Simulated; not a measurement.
**TiAl2O5 (Cmcm): the host for defect calculations**

Before any defect goes in: TiAl2O5 (Cmcm) at rest, and how it screens a charge.

Method: plane-wave PAW DFT, PBEsol; relaxation of the host's cell and atoms, in the first sound run; inputs show where later runs differ.

This is a report of a sequence of runs, with most program output left out.

## (1) The structure

It takes space group Cmcm (No. 63, orthorhombic). The conventional cell has a = 3.592 Å, b = 9.343 Å, c = 9.666 Å, α = 90.00°, β = 90.00°, γ = 90.00°. Nearest to Ti lie 6 O at 1.84 to 2.14 Å. Nearest to Al lie 6 O at 1.83 to 2.07 Å. O has 3 Al at 1.85 to 1.99 Å and 1 Ti at 2.14 Å nearest. Nearest to O lie 2 Al at 1.83 to 1.89 Å and 1 Ti at 1.84 Å. Nearest to O lie 2 Ti at 1.95 Å and 2 Al at 2.07 Å. Farther neighbours and most contacts between anions are not listed.

## (2) Host cell relaxation

Lattice and positions are set free, within the symmetry that the program keeps.

The input, cell/input.yaml:

```yaml
crystal:
  lattice:
    - [1.7961943, -4.6716643, 0.0]
    - [1.7961943, 4.6716643, 0.0]
    - [0.0, 0.0, 9.666436]
  atoms:
    - { symbol: Ti, position: [0.31546259, 0.68453741, 0.25] }
    - { symbol: Ti, position: [0.68453741, 0.31546259, 0.75] }
    - { symbol: Al, position: [0.35944055, 0.64055945, 0.94419466] }
    - { symbol: Al, position: [0.64055945, 0.35944055, 0.05580534] }
    - { symbol: Al, position: [0.35944055, 0.64055945, 0.55580534] }
    - { symbol: Al, position: [0.64055945, 0.35944055, 0.44419466] }
    - { symbol: O, position: [0.18749833, 0.81250167, 0.06625613] }
    - { symbol: O, position: [0.81250167, 0.18749833, 0.93374387] }
    - { symbol: O, position: [0.81250167, 0.18749833, 0.56625613] }
    - { symbol: O, position: [0.18749833, 0.81250167, 0.43374387] }
    - { symbol: O, position: [0.45563447, 0.54436553, 0.11670872] }
    - { symbol: O, position: [0.54436553, 0.45563447, 0.88329128] }
    - { symbol: O, position: [0.73477262, 0.26522738, 0.25] }
    - { symbol: O, position: [0.26522738, 0.73477262, 0.75] }
    - { symbol: O, position: [0.45563447, 0.54436553, 0.38329128] }
    - { symbol: O, position: [0.54436553, 0.45563447, 0.61670872] }
basis:
  ecutwfc: 420
  xc_grid: 2
hamiltonian:
  xc: pbesol
kpoints:
  mp_grid: { grid: [8, 8, 3] }
scf:
  occupations: { method: fixed }
  max_iter: 100
relax:
  f_tol: 0.005
  max_steps: 60
  cell: {}
output:
  forces: true
  stress: true
checkpoint:
  write: "../cell.run"
  compress: false
  write_wavefunctions: false
  write_every: 100000
```

Run with:

```bash
$ dft run input.yaml --threads 12 --pin off --max-ram 56524MiB --backend cuda --events-out ev --progress --plain --runs-dir out --max-vram 78GiB
```

Wall time 6.8 s (1 × NVIDIA GB200 with 12 threads of Arm Neoverse V2, shared host); peak memory 1.1 GiB; 16 s of CPU time.

The steps of the relaxation:

| step | energy less that of the first step (eV) | largest force component (eV/Å) | pressure (GPa) | volume (Å³) |
| --- | --- | --- | --- | --- |
| 1 | 0.0000 | 0.3049 | 0.42 | 162.23 |
| 2 | -0.0075 | 0.1198 | 0.40 | 162.28 |
| 3 | -0.0082 | 0.0175 | -0.02 | 162.63 |
| 4 | -0.0083 | 0.0105 | 0.00 | 162.62 |
| 5 | -0.0085 | 0.0143 | 0.00 | 162.58 |
| 6 | -0.0085 | 0.0018 | -0.01 | 162.60 |
| 7 | -0.0107 | 0.0018 | 0.02 | 162.60 |
| 8 | -0.0106 | 0.0047 | -0.01 | 162.62 |
| 9 | -0.0107 | 0.0047 | -0.01 | 162.62 |

The log counts 2 steps on a newly chosen plane-wave basis, not all of them marked here; energy and pressure can jump at such steps. Relaxation step 5 was tried and not accepted.

| conventional cell, symmetrised | before | after | change |
| --- | --- | --- | --- |
| a (Å) | 3.592 | 3.604 | +0.3 % |
| b (Å) | 9.343 | 9.360 | +0.2 % |
| c (Å) | 9.666 | 9.641 | -0.3 % |
| volume (Å³/atom) | 10.14 | 10.16 | +0.2 % |

This step gave:

| Item | Value |
| --- | --- |
| pressure | -0.009667 GPa |

The relaxation ends with a largest force component of 0.0047 eV/Å and a pressure of -0.01 GPa.

## (3) Dielectric tensors of the host

The response to a uniform electric field gives the electronic dielectric tensor.

This step: plane-wave PAW DFPT, PBEsol; dielectric tensors, Born charges and zone-centre modes of the host.

The input, eps/input.yaml:

```yaml
crystal:
  lattice:
    - [1.8019223433, -4.6802325762, 0.0]
    - [1.8019223433, 4.6802325762, 0.0]
    - [0.0, 0.0, 9.6414948384]
  atoms:
    - { symbol: Ti, position: [0.3151144821, 0.6848855179, 0.25] }
    - { symbol: Ti, position: [0.6848855179, 0.3151144821, 0.75] }
    - { symbol: Al, position: [0.3592375233, 0.6407624767, 0.9438501951] }
    - { symbol: Al, position: [0.6407624767, 0.3592375233, 0.0561498049] }
    - { symbol: Al, position: [0.3592375233, 0.6407624767, 0.5561498049] }
    - { symbol: Al, position: [0.6407624767, 0.3592375233, 0.4438501951] }
    - { symbol: O, position: [0.1876494148, 0.8123505852, 0.0667433331] }
    - { symbol: O, position: [0.8123505852, 0.1876494148, 0.9332566669] }
    - { symbol: O, position: [0.8123505852, 0.1876494148, 0.5667433331] }
    - { symbol: O, position: [0.1876494148, 0.8123505852, 0.4332566669] }
    - { symbol: O, position: [0.4553212736, 0.5446787264, 0.117603393] }
    - { symbol: O, position: [0.5446787264, 0.4553212736, 0.882396607] }
    - { symbol: O, position: [0.7357843347, 0.2642156653, 0.25] }
    - { symbol: O, position: [0.2642156653, 0.7357843347, 0.75] }
    - { symbol: O, position: [0.4553212736, 0.5446787264, 0.382396607] }
    - { symbol: O, position: [0.5446787264, 0.4553212736, 0.617603393] }
basis:
  ecutwfc: 420
hamiltonian:
  xc: pbesol
kpoints:
  mp_grid: { grid: [7, 7, 3] }
scf:
  occupations: { method: fixed }
  max_iter: 100
phonons:
  method: dfpt
  dielectric: true
  rigid_motions: translations
```

Run time: 21 s. Hardware: 1 × NVIDIA GB200 with 12 threads; peak memory 4.5 GiB.

Electronic dielectric tensor:

```
4.04 0.00 0.00
0.00 4.01 0.00
0.00 0.00 4.42
```

Static dielectric tensor:

```
10.47  0.00  0.00
 0.00  9.50  0.00
 0.00  0.00 23.16
```

The principal values of the electronic dielectric tensor are 4.01, 4.04 and 4.42. The principal values of the static dielectric tensor are 9.50, 10.47 and 23.16.

## (4) Primitive cell on a dense mesh

A dense mesh gives the host's converged energy, against which the supercell's sampling is tested.

This step: plane-wave PAW DFT, PBEsol; single point of the host's primitive cell on a dense mesh.

dense/input.yaml, as its differences from eps/input.yaml of step 3:

```diff
@@ -24,2 +24,3 @@
   ecutwfc: 420
+  xc_grid: 2
 hamiltonian:
@@ -27,9 +28,5 @@
 kpoints:
-  mp_grid: { grid: [7, 7, 3] }
+  mp_grid: { grid: [8, 8, 3] }
 scf:
-  occupations: { method: fixed }
-  max_iter: 100
-phonons:
-  method: dfpt
-  dielectric: true
-  rigid_motions: translations
+  occupations: { method: fermi_dirac, width: 0.01 }
+  max_iter: 80
```

Run time: 1.4 s. Hardware: 1 × NVIDIA GB200 with 12 threads; peak memory 1 GiB.

## (5) Self-consistent run

This step: plane-wave PAW DFT, PBEsol; single point of the defect-free supercell, a test of its k-points.

System of this step: TiAl2O5 (Cmcm). The cell holds 256 atoms: 32 Ti, 64 Al and 160 O. Its edges and angles: a = 13.438 Å, b = 20.586 Å, c = 20.061 Å, α = 82.8°, β = 49.5°, γ = 47.8°.

The input, pristine.sampling/input.yaml:

```yaml
crystal:
  lattice:
    - [0.0, 9.3604651523, 9.6414948384]
    - [7.2076893732, 0.0, 19.2829896768]
    - [7.2076893732, 18.7209303047, 0.0]
  atoms:
    - { symbol: Ti, position: [0.4674427589, 0.3912786206, 0.1087213794] }
    - { symbol: Ti, position: [0.4674427589, 0.3912786206, 0.3587213794] }
    - { symbol: Ti, position: [0.9674427589, 0.1412786206, 0.1087213794] }
    - { symbol: Ti, position: [0.9674427589, 0.1412786206, 0.3587213794] }
    - { symbol: Ti, position: [0.0325572411, 0.3587213794, 0.1412786206] }
    - { symbol: Ti, position: [0.0325572411, 0.3587213794, 0.3912786206] }
    - { symbol: Ti, position: [0.5325572411, 0.1087213794, 0.1412786206] }
    - { symbol: Ti, position: [0.5325572411, 0.1087213794, 0.3912786206] }
    - { symbol: Al, position: [0.2923063359, 0.3257719296, 0.1742280704] }
    - { symbol: Al, position: [0.2923063359, 0.3257719296, 0.4242280704] }
    - { symbol: Al, position: [0.7923063359, 0.0757719296, 0.1742280704] }
    - { symbol: Al, position: [0.7923063359, 0.0757719296, 0.4242280704] }
    - { symbol: Al, position: [0.2076936641, 0.4242280704, 0.0757719296] }
    - { symbol: Al, position: [0.2076936641, 0.4242280704, 0.3257719296] }
    - { symbol: Al, position: [0.7076936641, 0.1742280704, 0.0757719296] }
    - { symbol: Al, position: [0.7076936641, 0.1742280704, 0.3257719296] }
    - { symbol: Al, position: [0.0984561408, 0.228846832, 0.021153168] }
    - { symbol: Al, position: [0.0984561408, 0.228846832, 0.271153168] }
    - { symbol: Al, position: [0.5984561408, 0.478846832, 0.021153168] }
    - { symbol: Al, position: [0.5984561408, 0.478846832, 0.271153168] }
    - { symbol: Al, position: [0.4015438592, 0.021153168, 0.228846832] }
    - { symbol: Al, position: [0.4015438592, 0.021153168, 0.478846832] }
    - { symbol: Al, position: [0.9015438592, 0.271153168, 0.228846832] }
    - { symbol: Al, position: [0.9015438592, 0.271153168, 0.478846832] }
    - { symbol: O, position: [0.4395469591, 0.313598187, 0.186401813] }
    - { symbol: O, position: [0.4395469591, 0.313598187, 0.436401813] }
    - { symbol: O, position: [0.9395469591, 0.063598187, 0.186401813] }
    - { symbol: O, position: [0.9395469591, 0.063598187, 0.436401813] }
    - { symbol: O, position: [0.0604530409, 0.436401813, 0.063598187] }
    - { symbol: O, position: [0.0604530409, 0.436401813, 0.313598187] }
[... 220 atom lines left out ...]
    - { symbol: O, position: [0.9635376667, 0.7094294702, 0.5405705298] }
    - { symbol: O, position: [0.9635376667, 0.7094294702, 0.7905705298] }
    - { symbol: O, position: [0.0364623333, 0.7905705298, 0.7094294702] }
    - { symbol: O, position: [0.0364623333, 0.7905705298, 0.9594294702] }
    - { symbol: O, position: [0.5364623333, 0.5405705298, 0.7094294702] }
    - { symbol: O, position: [0.5364623333, 0.5405705298, 0.9594294702] }
basis:
  ecutwfc: 420
  xc_grid: 2
hamiltonian:
  xc: pbesol
kpoints:
  mp_grid: { grid: [1, 1, 1] }
scf:
  occupations: { method: fermi_dirac, width: 0.01 }
  max_iter: 80
```

Wall time 2.6 s (1 × NVIDIA GB200 with 12 threads); peak memory 1.6 GiB; 6 s of CPU time.

Numbers from this step:

* energy over dense mesh: -1.12e-6 eV/atom

## (6) Defect free supercell relaxed from its symmetric sites

This cell, the one that will hold the defects, is built from the relaxed host. Its coarser k-points can move the atoms a little, so it is relaxed from the symmetric sites, as the reference for the test of stability.

This step: plane-wave PAW DFT, PBEsol; relaxation of the defect-free supercell from its symmetric sites.

pristine.symmetric/input.yaml, as its differences from pristine.sampling/input.yaml of step 5:

```diff
@@ -53 +53,12 @@
   max_iter: 80
+output:
+  forces: true
+relax:
+  f_tol: 0.01
+  max_steps: 60
+  escape_saddle: false
+checkpoint:
+  write: "../pristine.symmetric.run"
+  compress: false
+  write_wavefunctions: false
+  write_every: 100000
```

Elapsed: 4 s, on 1 × NVIDIA GB200 with 12 threads; peak memory 1.8 GiB.

No atom moved by 0.005 Å in the relaxation.

## (7) Defect free supercell relaxed from displaced atoms

This step: plane-wave PAW DFT, PBEsol; relaxation of the defect-free supercell from random displacements, a test of the host's stability.

pristine.rattled/input.yaml, as its differences from pristine.symmetric/input.yaml of step 6:

```diff
@@ -57,6 +57,6 @@
   f_tol: 0.01
-  max_steps: 60
-  escape_saddle: false
+  max_steps: 120
+  random_displacement: { amplitude: 0.08, seed: 57 }
 checkpoint:
-  write: "../pristine.symmetric.run"
+  write: "../pristine.rattled.run"
   compress: false
```

Run time: 12 s. Hardware: 1 × NVIDIA GB200 with 12 threads; peak memory 1.8 GiB.

Step by step:

| step | energy less that of the first step (eV) | largest force component (eV/Å) |
| --- | --- | --- |
| 1 | 0.0000 | 4.6906 |
| 2 | -10.4307 | 2.1895 |
| 3 | -15.4496 | 0.1115 |
| 4 | -15.4826 | 0.0102 |
| 5 | -15.4828 | 0.0016 |

The relaxation ends 60 meV an atom lower than the displaced start, with a largest force component of 0.0016 eV/Å.

## (8) What came out

| Item | Value |
| --- | --- |
| primitive cell vectors, lengths | 5.015, 5.015, 9.641 Å |
| electronic dielectric constant | principal values (4.01, 4.04, 4.42) |
| static dielectric constant | principal values (9.50, 10.47, 23.16) |
| gap on the k-mesh of the response run (PBEsol) | 3.03 eV |
| supercell relaxed in its symmetry less the displaced and relaxed one | 0.000 eV |
| energy an atom at the zone centre alone less that on the dense mesh | 0.000 eV |

**Reading.** Step 7: The energy fell by 15.483 eV from the randomly displaced start; the atoms end within 0.005 Å of the sites as typed, once the mean shift is taken out. The displaced cell ends within 0.01 eV of the symmetric one relaxed in its symmetry, so no lower structure shows in this supercell. The k-mesh can miss the band edges, so this gap is an upper bound at this level. All at zero temperature.

[Logs are printed without paths, hosts, clocks, repeated set-up lines and the standing remarks that a program may print on its own settings, such as how far it seeks lower states.]

[Hosts, paths, dates, database ids (printed as entryN), source tags and the programs' standing remarks are cut or masked in the printed files.]

[Runs of the host that timed out are not shown.]

[For some hosts the program warned that the k-mesh of the response run may be too coarse for force constants and the static dielectric constant; such warnings are not always shown.]
